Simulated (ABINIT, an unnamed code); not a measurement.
## How the form of the self-energy moves the gap of K3AlH6 (I4/mmm)

How much does the gap of K3AlH6 (I4/mmm) depend on the approximation to the self-energy?

Calculated with ABINIT 10.8.3; LDA and many-body steps on it, plane waves.

Most raw output is cut from this account.

## 1. The structure

Symmetry: I4/mmm, No. 139, tetragonal system. Conventional cell: a = 5.853 Å, b = 5.853 Å, c = 9.243 Å, α = 90.00°, β = 90.00°, γ = 90.00°. Nearest to K lie 8 H at 2.60 to 2.95 Å. Nearest to K lie 2 H at 2.69 Å. Nearest to Al lie 6 H at 1.73 to 1.93 Å. H has 1 Al at 1.73 Å and 5 H at 2.39 to 2.60 Å and 2 K at 2.60 Å nearest. Nearest to H lie 1 Al at 1.93 Å and 4 H at 2.60 Å and 5 K at 2.69 to 2.95 Å. Farther neighbours are not listed.

Coordinates:

```cif
data_structure
_symmetry_space_group_name_H-M 'P 1'
_symmetry_Int_Tables_number 1
_cell_length_a 6.2034
_cell_length_b 6.2034
_cell_length_c 6.2034
_cell_angle_alpha 123.708
_cell_angle_beta 123.708
_cell_angle_gamma 83.689
_cell_volume 158.29
loop_
_atom_site_label
_atom_site_type_symbol
_atom_site_fract_x
_atom_site_fract_y
_atom_site_fract_z
_atom_site_occupancy
K1 K 0.25000 0.75000 0.50000 1
K2 K 0.75000 0.25000 0.50000 1
K3 K 0.50000 0.50000 0.00000 1
Al4 Al 0.00000 0.00000 0.00000 1
H5 H 0.00000 0.70417 0.70417 1
H6 H 0.70417 0.00000 0.70417 1
H7 H 0.29583 0.00000 0.29583 1
H8 H 0.00000 0.29583 0.29583 1
H9 H 0.20926 0.20926 0.00000 1
H10 H 0.79074 0.79074 0.00000 1
```

The cell and positions are those that the Materials Project relaxed with its own functionals (PBE, PBE+U or r2SCAN), kept fixed.

## 2. Empty states on the mesh, 2×2×2 mesh, 301 bands

This step: ABINIT 10.8.3; DFT, LDA, plane waves, norm-conserving pseudopotentials.

The sums over transitions need many empty states on a uniform mesh; this step solves for them.

run.abi

```
acell 3*1.0 Angstrom
rprim 
  -2.926296000000 2.926296000000 4.621290000000
  2.926296000000 -2.926296000000 4.621290000000
  2.926296000000 2.926296000000 -4.621290000000
ntypat 3
znucl 19 13 1
natom 10
typat 1 1 1 2 3 3 3 3 3 3
xred 
  0.250000000000 0.750000000000 0.500000000000
  0.750000000000 0.250000000000 0.500000000000
  0.500000000000 0.500000000000 0.000000000000
  0.000000000000 0.000000000000 0.000000000000
  0.000000000000 0.704168000000 0.704168000000
  0.704168000000 0.000000000000 0.704168000000
  0.295832000000 0.000000000000 0.295832000000
  0.000000000000 0.295832000000 0.295832000000
  0.209262000000 0.209262000000 0.000000000000
  0.790738000000 0.790738000000 0.000000000000
pp_dirpath "pseudos"
pseudos "K.upf, Al.upf, H.upf"
ecut 32
ngkpt 2 2 2
nshiftk 1
shiftk 0 0 0
kptopt 1
chksymbreak 0
iscf -2
irdden 1
istwfk *1
nband 301
nbdbuf 26
tolwfr 1e-09
nstep 60
prtvol 0
indata_prefix "in"
outdata_prefix "out"
tmpdata_prefix "tmp"
```

Command:

```bash
OMP_NUM_THREADS=1 mpirun -n 4 abinit run.abi > log
```

The job ended after 3 min (4 MPI ranks of Intel Xeon Platinum 8488C (Sapphire Rapids), shared host; peak memory 0.6 GiB; 12 min of CPU time).

Numbers from this step:

```yaml
gap: 1.333 eV
k_of_the_valence_top: 0.5, 0.5, 0
k_of_the_conduction_bottom: 0, 0, 0
least_direct_gap: 1.675 eV
k_points_computed: 4
lowest_point_of_the_top_converged_band_above_the_valence_top: 70.5662 eV
```

On this mesh the gap is 1.333 eV.

The density comes from a self-consistent run that is not shown.

## 3. Screening, 2×2×2 mesh, 122 bands, screening to 114.3 eV

The RPA dielectric matrix is built and inverted for each q.

This step: RPA screening on LDA, plane waves, norm-conserving pseudopotentials.

run.abi, as its differences from that of step 2:

```diff
@@ -28,10 +28,11 @@
 chksymbreak 0
-iscf -2
-irdden 1
 istwfk *1
-nband 301
-nbdbuf 26
-tolwfr 1e-09
-nstep 60
-prtvol 0
+occopt 1
+irdwfk 1
+optdriver 3
+nband 122
+ecuteps 4.2
+inclvkb 2
+awtr 1
+symchi 1
 indata_prefix "in"
```

Wall time 1.7 min (4 MPI ranks); peak memory 4.9 GiB; 6.9 min of CPU time.

Numbers from this step:

- ε∞ with local fields, on this mesh, along the program's q direction: 3.253
- the same without local fields: 3.777
- plasma frequency: 17.71 eV
- plane waves in the screening matrix: 445

Local fields lower ε∞ by 14 %. On a Γ-centred mesh this coarse the value itself is usually too large, while a short band sum pulls it down.

## 4. G0W0, Godby-Needs plasmon pole

The self-energy is evaluated for the states that the input lists, and the levels follow from it, in one-shot runs by the linearised quasiparticle equation.

This step: G0W0 on LDA, plane waves, norm-conserving pseudopotentials.

run.abi, as its differences from that of step 3:

```diff
@@ -31,8 +31,17 @@
 irdwfk 1
-optdriver 3
+optdriver 4
 nband 122
+gwcalctyp 0
+ecutsigx 32
+symsigma 1
+nkptgw 2
+kptgw 
+  0.5000000000 0.5000000000 0.0000000000
+  0.0000000000 0.0000000000 0.0000000000
+bdgw 
+  17 20
+  17 20
 ecuteps 4.2
-inclvkb 2
-awtr 1
-symchi 1
+irdscr 1
+ppmodel 1
 indata_prefix "in"
```

Wall time 33 s (4 MPI ranks); peak memory 4.6 GiB; 2.2 min of CPU time.

This step gave:

```
G0W0 gap on the points computed              : 3.210 eV
starting gap on the mesh                     : 1.333 eV
k of the valence top                         : 0.5, 0.5, 0
k of the conduction bottom                   : 0, 0, 0
Z at the valence top                         : 0.789
Z at the conduction bottom                   : 0.831
least direct G0W0 gap on the computed points : 3.713 eV
```

The gap on the mesh goes from 1.33 eV to 3.21 eV, a correction of +1.88 eV.

## 5. G0W0, Engel-Farid plasmon pole

run.abi, as its differences from that of step 4:

```diff
@@ -45,3 +45,3 @@
 irdscr 1
-ppmodel 1
+ppmodel 4
 indata_prefix "in"
```

Run time: 29 s. Hardware: 4 MPI ranks; peak memory 4.5 GiB; 1.9 min of CPU time.

Numbers from this step:

```
G0W0 gap on the points computed              : 3.202 eV
starting gap on the mesh                     : 1.333 eV
k of the valence top                         : 0.5, 0.5, 0
k of the conduction bottom                   : 0, 0, 0
Z at the valence top                         : 0.801
Z at the conduction bottom                   : 0.841
least direct G0W0 gap on the computed points : 3.726 eV
```

Against G0W0 in ABINIT (2×2×2 mesh, 122 bands, screening to 114.3 eV, Godby-Needs plasmon pole), the gap moves by −0.008 eV.

## 6. G0W0, Hybertsen-Louie plasmon pole

run.abi, as its differences from that of step 5:

```diff
@@ -45,3 +45,3 @@
 irdscr 1
-ppmodel 4
+ppmodel 2
 indata_prefix "in"
```

Wall time 34 s (4 MPI ranks); peak memory 4.6 GiB; 2.2 min of CPU time.

This step gave:

```
G0W0 gap on the points computed              : 3.407 eV
starting gap on the mesh                     : 1.333 eV
k of the valence top                         : 0.5, 0.5, 0
k of the conduction bottom                   : 0, 0, 0
least direct G0W0 gap on the computed points : 3.811 eV
```

Against G0W0 in ABINIT (2×2×2 mesh, 122 bands, screening to 114.3 eV, Godby-Needs plasmon pole), the gap moves by +0.197 eV.

## 7. One-shot Hartree-Fock

This step: one-shot Hartree-Fock on LDA, plane waves, norm-conserving pseudopotentials.

run.abi, as its differences from that of step 6:

```diff
@@ -32,4 +32,4 @@
 optdriver 4
-nband 122
-gwcalctyp 0
+nband 22
+gwcalctyp 5
 ecutsigx 32
@@ -43,5 +43,4 @@
   17 20
-ecuteps 4.2
-irdscr 1
-ppmodel 2
+ixc_sigma 40
+fftgw 31
 indata_prefix "in"
```

It took 17 s on 4 MPI ranks; peak memory 4.3 GiB.

Numbers from this step:

```yaml
quasiparticle_gap_on_the_points_computed: 8.203 eV
starting_gap_on_the_mesh: 1.333 eV
k_of_the_valence_top: 0.5, 0.5, 0
k_of_the_conduction_bottom: 0, 0, 0
least_direct_quasiparticle_gap_on_the_computed_points: 8.779 eV
```

Against G0W0 in ABINIT (2×2×2 mesh, 122 bands, screening to 114.3 eV, Godby-Needs plasmon pole), the gap moves by +4.993 eV.

## 8. Screening, 2×2×2 mesh, 122 bands, screening to 114.3 eV

This step: RPA screening on LDA, plane waves, norm-conserving pseudopotentials.

run.abi, as its differences from that of step 7:

```diff
@@ -31,16 +31,14 @@
 irdwfk 1
-optdriver 4
-nband 22
-gwcalctyp 5
-ecutsigx 32
-symsigma 1
-nkptgw 2
-kptgw 
-  0.5000000000 0.5000000000 0.0000000000
-  0.0000000000 0.0000000000 0.0000000000
-bdgw 
-  17 20
-  17 20
-ixc_sigma 40
-fftgw 31
+optdriver 3
+nband 122
+ecuteps 4.2
+inclvkb 2
+awtr 1
+symchi 1
+gwcalctyp 2
+nfreqre 16
+freqremax 40 eV
+nfreqim 8
+spmeth 1
+nomegasf 120
 indata_prefix "in"
```

Elapsed: 2.2 min, on 4 MPI ranks; peak memory 6 GiB; 8.8 min of CPU time.

This step gave:

- ε∞ with local fields, on this mesh, along the program's q direction: 3.261
- the same without local fields: 3.788
- plasma frequency: 17.71 eV
- plane waves in the screening matrix: 445

## 9. G0W0, contour deformation

This step: G0W0 on LDA, plane waves, norm-conserving pseudopotentials.

run.abi, as its differences from that of step 8:

```diff
@@ -31,14 +31,16 @@
 irdwfk 1
-optdriver 3
+optdriver 4
 nband 122
+gwcalctyp 2
+ecutsigx 32
+symsigma 1
+nkptgw 2
+kptgw 
+  0.5000000000 0.5000000000 0.0000000000
+  0.0000000000 0.0000000000 0.0000000000
+bdgw 
+  17 20
+  17 20
 ecuteps 4.2
-inclvkb 2
-awtr 1
-symchi 1
-gwcalctyp 2
-nfreqre 16
-freqremax 40 eV
-nfreqim 8
-spmeth 1
-nomegasf 120
+irdscr 1
 indata_prefix "in"
```

Run time: 30 s. Hardware: 4 MPI ranks; peak memory 4.7 GiB; 2 min of CPU time.

This step gave:

* G0W0 gap on the points computed: 3.164 eV
* starting gap on the mesh: 1.333 eV
* k of the valence top: 0.5, 0.5, 0
* k of the conduction bottom: 0, 0, 0
* least direct G0W0 gap on the computed points: 3.664 eV

Against G0W0 in ABINIT (2×2×2 mesh, 122 bands, screening to 114.3 eV, Godby-Needs plasmon pole), the gap moves by −0.046 eV.

## 10. Side by side

Times are wall times on 4 MPI ranks of Intel Xeon Platinum 8488C (Sapphire Rapids), shared host, good to a factor of about two. A run's time includes the screening step that it read.

```tsv
run	mesh	bands	screening cutoff (eV)	DFT gap (eV)	gap on the mesh (eV)	direct (eV)	ε∞ used	time
G0W0, Godby-Needs plasmon pole	2×2×2	122	114.3	1.333	3.210	3.713	3.25	2.3 min
G0W0, Engel-Farid plasmon pole	2×2×2	122	114.3	1.333	3.202	3.726	3.25	2.2 min
G0W0, Hybertsen-Louie plasmon pole	2×2×2	122	114.3	1.333	3.407	3.811	3.25	2.3 min
one-shot Hartree-Fock	2×2×2	-	-	1.333	8.203	8.779	-	17 s
G0W0, contour deformation	2×2×2	122	114.3	1.333	3.164	3.664	3.26	2.7 min
```

## 11. Results

| Property | Result |
| --- | --- |
| G0W0, Godby-Needs plasmon pole | 3.210 eV |
| G0W0, Engel-Farid plasmon pole | 3.202 eV |
| G0W0, Hybertsen-Louie plasmon pole | 3.407 eV |
| one-shot Hartree-Fock | 8.203 eV |
| G0W0, contour deformation | 3.164 eV |
| known limits | not at the basis limit; coarse k mesh |

G0W0, Engel-Farid plasmon pole: −0.008 eV against G0W0, Godby-Needs plasmon pole. G0W0, Hybertsen-Louie plasmon pole: +0.197 eV against G0W0, Godby-Needs plasmon pole. One-shot Hartree-Fock: +4.993 eV against G0W0, Godby-Needs plasmon pole. G0W0, contour deformation: −0.046 eV against G0W0, Godby-Needs plasmon pole. Bare exchange alone opens the gap to 8.20 eV; against G0W0, correlation takes back 4.99 eV. Bands and cutoff are finite, so the gap is not at the basis limit. The miss can reach some tenths of an eV and take either sign; the mesh is an error of its own. In the G0W0 runs levels were corrected at 2 k points alone, so a gap called «on the mesh» is the least over those, and an edge elsewhere would be missed. The 2×2×2 mesh is coarse for this cell, which bears on the long-range parts of exchange and screening.

[Paths, hosts, dates, memory and timing lines, banners, echoed tables and standing remarks are left out of the program output.]

[Logs are printed without paths, hosts, clocks, repeated set-up lines and the standing remarks that a program may print on its own settings, such as how far it seeks lower states.]

[Runs of the session that timed out or met a known fault of the program may be left out.]

[Hosts, paths, dates, database ids (printed as entryN), source tags and the programs' standing remarks are cut or masked in the printed files.]

[G0W0 gaps are taken among the corrected bands and points alone; a level outside them can change the order at an edge.]

[Where the unnamed code stands beside ABINIT at settings called matched, ABINIT's density can come from a denser mesh and the files from another edition; pairs whose starting gaps differed by over 0.03 eV were left out, so agreement reads better than it is.]
